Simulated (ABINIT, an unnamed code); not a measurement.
# How the form of the self-energy moves the gap of AlN (F-43m), part 2 of 2

Wanted: the gap of AlN (F-43m) under several approximations.

ABINIT 10.8.3.22 (patched build); PBE and many-body steps on it, plane waves. Known limits of the many-body steps: not at the basis limit.

So far. Step 5 (G0W0, Hybertsen-Louie plasmon pole): Against G0W0 in ABINIT (6×6×6 mesh, 29 bands, screening to 141.5 eV, Godby-Needs plasmon pole), the gap moves by +0.052 eV. Step 6 (G0W0, Engel-Farid plasmon pole): Against G0W0 in ABINIT (6×6×6 mesh, 29 bands, screening to 141.5 eV, Godby-Needs plasmon pole), the gap moves by +0.000 eV.

## (7) One-shot COHSEX

This step: one-shot COHSEX on PBE, plane waves, norm-conserving pseudopotentials.

Input file run.abi:

```
acell 3*1.0 Angstrom
rprim 
  -0.000000000000 2.183993559600 2.183993559600
  2.183993559600 -0.000000000000 2.183993559600
  2.183993559600 2.183993559600 -0.000000000000
ntypat 2
znucl 13 7
natom 2
typat 1 2
xred 
  0.000000000000 0.000000000000 0.000000000000
  0.750000000000 0.750000000000 0.750000000000
pp_dirpath "pseudos"
pseudos "Al.upf, N.upf"
ecut 36
ngkpt 6 6 6
nshiftk 1
shiftk 0 0 0
kptopt 1
chksymbreak 0
istwfk *1
occopt 1
irdwfk 1
optdriver 4
nband 29
gwcalctyp 7
ecutsigx 36
symsigma 1
nkptgw 2
kptgw 
  0.0000000000 0.0000000000 0.0000000000
  0.5000000000 0.5000000000 0.0000000000
bdgw 
  2 8
  3 6
ecuteps 5.2
irdscr 1
indata_prefix "in"
outdata_prefix "out"
tmpdata_prefix "tmp"
```

Command:

```
> abinit run.abi > log
```

Numbers of over 12 decimals in the logs are rounded to 6 here.

The program printed:

```text
.Version 10.8.3.22 of ABINIT. v10.8.2 released Aug 2026.

 Symmetries : space group F-4 3 m (#216); Bravais cF (face-center cubic)
[... echo of the input left out ...]
== DATASET  1 ==================================================================
-   mpi_nproc: 1, omp_nthreads: -1 (-1 if OMP is not activated)

--- !DatasetInfo
iteration_state: {dtset: 1, }
dimensions: {natom: 2, nkpt: 16, mband: 29, nsppol: 1, nspinor: 1, nspden: 1, mpw: 1464, }
cutoff_energies: {ecut:  36.0, pawecutdg:  -1.0, }
[...]
Band     E0 <VxcDFT>   SigX SigC(E0)      Z dSigC/dE  Sig(E)    E-E0       E
[...]
5   8.483  -9.206  -5.016  -5.007   1.000   0.000 -10.023  -0.818   7.666
        6  13.810  -9.461  -4.383  -5.650   1.000   0.000 -10.033  -0.572  13.238

== END DATASET(S) ==============================================================
================================================================================

 -outvars: echo values of variables after computation  --------
           etotal      0.0000000000E+00
            nband          29
             nkpt          16
          spgroup         216
 [... the other variables as echoed above ...]

 Calculation completed.
```

Hardware: 1 MPI rank of Arm Neoverse V1, shared host.

This step gave:

```yaml
quasiparticle_gap_on_the_points_computed: 5.427 eV
starting_gap_on_the_mesh: 3.325 eV
k_of_the_valence_top: 0, 0, 0
k_of_the_conduction_bottom: 0.5, 0.5, 0
least_direct_quasiparticle_gap_on_the_computed_points: 6.666 eV
```

Against G0W0 in ABINIT (6×6×6 mesh, 29 bands, screening to 141.5 eV, Godby-Needs plasmon pole), the gap moves by +1.152 eV.

## (8) One-shot Hartree-Fock

This step: one-shot Hartree-Fock on PBE, plane waves, norm-conserving pseudopotentials.

Edit run.abi of step 7 so:

```diff
@@ -24,4 +24,4 @@
 optdriver 4
-nband 29
-gwcalctyp 7
+nband 8
+gwcalctyp 5
 ecutsigx 36
@@ -35,4 +35,4 @@
   3 6
-ecuteps 5.2
-irdscr 1
+ixc_sigma 40
+fftgw 31
 indata_prefix "in"
```

Command:

```
> abinit run.abi > log
```

The program printed:

```text
.Version 10.8.3.22 of ABINIT. v10.8.2 released Aug 2026.

 Symmetries : space group F-4 3 m (#216); Bravais cF (face-center cubic)
[... echo of the input left out ...]
== DATASET  1 ==================================================================
-   mpi_nproc: 1, omp_nthreads: -1 (-1 if OMP is not activated)

--- !DatasetInfo
iteration_state: {dtset: 1, }
dimensions: {natom: 2, nkpt: 16, mband: 8, nsppol: 1, nspinor: 1, nspden: 1, mpw: 1464, }
cutoff_energies: {ecut:  36.0, pawecutdg:  -1.0, }
[...]
Band     E0 <VxcDFT>   SigX SigC(E0)      Z dSigC/dE  Sig(E)    E-E0       E
[...]
5   8.483  -9.206  -5.016   0.000   1.000   0.000  -5.016   4.189  12.673
        6  13.810  -9.461  -4.383   0.000   1.000   0.000  -4.383   5.078  18.888

== END DATASET(S) ==============================================================
================================================================================

 -outvars: echo values of variables after computation  --------
           etotal      0.0000000000E+00
            nband           8
             nkpt          16
          spgroup         216
 [... the other variables as echoed above ...]

 Calculation completed.
```

Numbers from this step:

| Item | Value |
| --- | --- |
| quasiparticle gap on the points computed | 11.55 eV |
| starting gap on the mesh | 3.325 eV |
| k of the valence top | 0, 0, 0 |
| k of the conduction bottom | 0.5, 0.5, 0 |
| least direct quasiparticle gap on the computed points | 12.70 eV |

Against G0W0 in ABINIT (6×6×6 mesh, 29 bands, screening to 141.5 eV, Godby-Needs plasmon pole), the gap moves by +7.276 eV.

## (9) Screening, 6×6×6 mesh, 29 bands, screening to 141.5 eV

This step: RPA screening on PBE, plane waves, norm-conserving pseudopotentials.

Edit run.abi of step 8 so:

```diff
@@ -23,16 +23,14 @@
 irdwfk 1
-optdriver 4
-nband 8
-gwcalctyp 5
-ecutsigx 36
-symsigma 1
-nkptgw 2
-kptgw 
-  0.0000000000 0.0000000000 0.0000000000
-  0.5000000000 0.5000000000 0.0000000000
-bdgw 
-  2 8
-  3 6
-ixc_sigma 40
-fftgw 31
+optdriver 3
+nband 29
+ecuteps 5.2
+inclvkb 2
+awtr 1
+symchi 1
+gwcalctyp 2
+nfreqre 16
+freqremax 40 eV
+nfreqim 8
+spmeth 1
+nomegasf 120
 indata_prefix "in"
```

Command:

```
> abinit run.abi > log
```

The program printed:

```text
.Version 10.8.3.22 of ABINIT. v10.8.2 released Aug 2026.

 Symmetries : space group F-4 3 m (#216); Bravais cF (face-center cubic)
[... echo of the input left out ...]
== DATASET  1 ==================================================================
-   mpi_nproc: 1, omp_nthreads: -1 (-1 if OMP is not activated)

--- !DatasetInfo
iteration_state: {dtset: 1, }
dimensions: {natom: 2, nkpt: 16, mband: 29, nsppol: 1, nspinor: 1, nspden: 1, mpw: 1464, }
cutoff_energies: {ecut:  36.0, pawecutdg:  -1.0, }
electrons: {nelect:   8.00000000E+00, charge:   0.00000000E+00, occopt:   1.00000000E+00, tsmear:   1.00000000E-02, }

 SCREENING: Calculation of the susceptibility and dielectric matrices

 Based on a program developped by R.W. Godby, V. Olevano, G. Onida, and L. Reining.
 Incorporated in ABINIT by V. Olevano, G.-M. Rignanese, and M. Torrent.
.Using double precision arithmetic ; gwpc =  8

[... cell and pseudopotentials left out ...]
--------------------------------------------------------------------------------

 ==== K-mesh for the wavefunctions ====
 Number of points in the irreducible wedge :    16
[... list of points left out ...]
 Together with 24 symmetry operations and time-reversal symmetry
 yields   216 points in the full Brillouin Zone.

 ==== Q-mesh for the screening function ====
 Number of points in the irreducible wedge :    16
[... list of points left out ...]
 Together with 24 symmetry operations and time-reversal symmetry
 yields   216 points in the full Brillouin Zone.

 setmesh: FFT mesh size selected  =    24x   24x   24
          total number of points  =        13824

 vcoul_init : cutoff-mode = AUXILIARY_FUNCTION
 q-points for optical limit:   1
     1)      0.000010    0.000020    0.000030

- screening: taking advantage of time-reversal symmetry
- Maximum band index for partially occupied states nbvw = 4
- Remaining bands to be divided among processors   nbcw = 25
- Number of bands treated by each node ~25

 Number of electrons calculated from density =    8.0000; Expected =    8.0000
 average of density, n =  0.056900
 r_s =    1.6129
 omega_plasma =   23.0097 [eV]

 calculating chi0 at frequencies [eV] :
  1    0.000000E+00    0.000000E+00
  2    2.666667E+00    0.000000E+00
  3    5.333333E+00    0.000000E+00
[...]
23    0.000000E+00    5.860161E+01
 24    0.000000E+00    8.251170E+01

--------------------------------------------------------------------------------
  q-point number  1        q = ( 0.000000, 0.000000, 0.000000) [r.l.u.]
--------------------------------------------------------------------------------
[... chi0 elements left out ...]
  [... further frequencies ...]

 No. of calculated frequencies >  15, stop printing
 For q-point:  0.000010 0.000020 0.000030
  dielectric constant =   4.3753
  dielectric constant without local fields =   4.8009

  Average fulfillment of the sum rule on Im[epsilon] for q-point    1 :     55.30  [%]
[... wings left out ...]
  q-point number  2        q = ( 0.166667, 0.000000, 0.000000) [r.l.u.]
--------------------------------------------------------------------------------
[... chi0 elements left out ...]
  [... further frequencies ...]

 No. of calculated frequencies >  15, stop printing
  Average fulfillment of the sum rule on Im[epsilon] for q-point    2 :     82.16  [%]

 [... 14 further q-points ...]
```

This step gave:

| Property | Result |
| --- | --- |
| ε∞ with local fields, on this mesh, along the program's q direction | 4.375 |
| the same without local fields | 4.801 |
| plasma frequency | 23.01 eV |
| plane waves in the screening matrix | 65 |

## (10) G0W0, contour deformation

This step: G0W0 on PBE, plane waves, norm-conserving pseudopotentials.

Edit run.abi of step 9 so:

```diff
@@ -23,14 +23,16 @@
 irdwfk 1
-optdriver 3
+optdriver 4
 nband 29
+gwcalctyp 2
+ecutsigx 36
+symsigma 1
+nkptgw 2
+kptgw 
+  0.0000000000 0.0000000000 0.0000000000
+  0.5000000000 0.5000000000 0.0000000000
+bdgw 
+  2 8
+  3 6
 ecuteps 5.2
-inclvkb 2
-awtr 1
-symchi 1
-gwcalctyp 2
-nfreqre 16
-freqremax 40 eV
-nfreqim 8
-spmeth 1
-nomegasf 120
+irdscr 1
 indata_prefix "in"
```

Command:

```
> abinit run.abi > log
```

The program printed:

```text
.Version 10.8.3.22 of ABINIT. v10.8.2 released Aug 2026.

 Symmetries : space group F-4 3 m (#216); Bravais cF (face-center cubic)
[... echo of the input left out ...]
== DATASET  1 ==================================================================
-   mpi_nproc: 1, omp_nthreads: -1 (-1 if OMP is not activated)

--- !DatasetInfo
iteration_state: {dtset: 1, }
dimensions: {natom: 2, nkpt: 16, mband: 29, nsppol: 1, nspinor: 1, nspden: 1, mpw: 1464, }
cutoff_energies: {ecut:  36.0, pawecutdg:  -1.0, }
[...]
Band     E0 <VxcDFT>   SigX SigC(E0)      Z dSigC/dE  Sig(E)    E-E0       E
[...]
6  13.810  -9.461  -4.383  -4.043   0.831  -0.204  -8.601   0.860  14.670
        6   0.000   0.000   0.000  -0.001   0.000   0.000  -0.000  -0.000  -0.000

== END DATASET(S) ==============================================================
================================================================================

 -outvars: echo values of variables after computation  --------
           etotal      0.0000000000E+00
            nband          29
             nkpt          16
          spgroup         216
 [... the other variables as echoed above ...]

 Calculation completed.
```

Numbers from this step:

```yaml
g0w0_gap_on_the_points_computed: 4.316 eV
starting_gap_on_the_mesh: 3.325 eV
k_of_the_valence_top: 0, 0, 0
k_of_the_conduction_bottom: 0.5, 0.5, 0
least_direct_g0w0_gap_on_the_computed_points: 5.482 eV
```

Against G0W0 in ABINIT (6×6×6 mesh, 29 bands, screening to 141.5 eV, Godby-Needs plasmon pole), the gap moves by +0.041 eV.

## (11) Side by side

```
                               run   mesh  bands  screening cutoff (eV)  DFT gap (eV)  gap on the mesh (eV)  direct (eV)  ε∞ used
    G0W0, Godby-Needs plasmon pole  6×6×6     29                  141.5         3.325                 4.275        5.441     4.37
G0W0, Hybertsen-Louie plasmon pole  6×6×6     29                  141.5         3.325                 4.327        5.440     4.37
    G0W0, Engel-Farid plasmon pole  6×6×6     29                  141.5         3.325                 4.275        5.472     4.37
                   one-shot COHSEX  6×6×6     29                  141.5         3.325                 5.427        6.666     4.37
             one-shot Hartree-Fock  6×6×6      -                      -         3.325                11.551       12.704        -
         G0W0, contour deformation  6×6×6     29                  141.5         3.325                 4.316        5.482     4.38
```

## (12) Outcome

| Quantity | Value |
| --- | --- |
| G0W0, Godby-Needs plasmon pole | 4.275 eV |
| G0W0, Hybertsen-Louie plasmon pole | 4.327 eV |
| G0W0, Engel-Farid plasmon pole | 4.275 eV |
| one-shot COHSEX | 5.427 eV |
| one-shot Hartree-Fock | 11.551 eV |
| G0W0, contour deformation | 4.316 eV |
| known limits | not at the basis limit |

**Reading.** G0W0, Hybertsen-Louie plasmon pole: +0.052 eV against G0W0, Godby-Needs plasmon pole. G0W0, Engel-Farid plasmon pole: no change against G0W0, Godby-Needs plasmon pole. One-shot COHSEX: +1.152 eV against G0W0, Godby-Needs plasmon pole. One-shot Hartree-Fock: +7.276 eV against G0W0, Godby-Needs plasmon pole. G0W0, contour deformation: +0.041 eV against G0W0, Godby-Needs plasmon pole. Bare exchange alone opens the gap to 11.55 eV; against G0W0, correlation takes back 7.28 eV. Static COHSEX lies above G0W0: it lacks the factor Z and overstates the Coulomb hole of the filled states. Bands and cutoff are finite, so the gap is not at the basis limit. The miss can reach some tenths of an eV and take either sign; the mesh is an error of its own. In the G0W0 runs levels were corrected at 2 k points alone, so a gap called «on the mesh» is the least over those, and an edge elsewhere would be missed.

[Paths, hosts, dates, memory and timing lines, banners, echoed tables and standing remarks are left out of the program output.]

[Logs are printed without paths, hosts, clocks, repeated set-up lines and the standing remarks that a program may print on its own settings, such as how far it seeks lower states.]

[Runs of the session that timed out or met a known fault of the program may be left out.]

[Hosts, paths, dates, database ids (printed as entryN), source tags and the programs' standing remarks are cut or masked in the printed files.]

[G0W0 gaps are taken among the corrected bands and points alone; a level outside them can change the order at an edge.]

[Where the unnamed code stands beside ABINIT at settings called matched, ABINIT's density can come from a denser mesh and the files from another edition; pairs whose starting gaps differed by over 0.03 eV were left out, so agreement reads better than it is.]
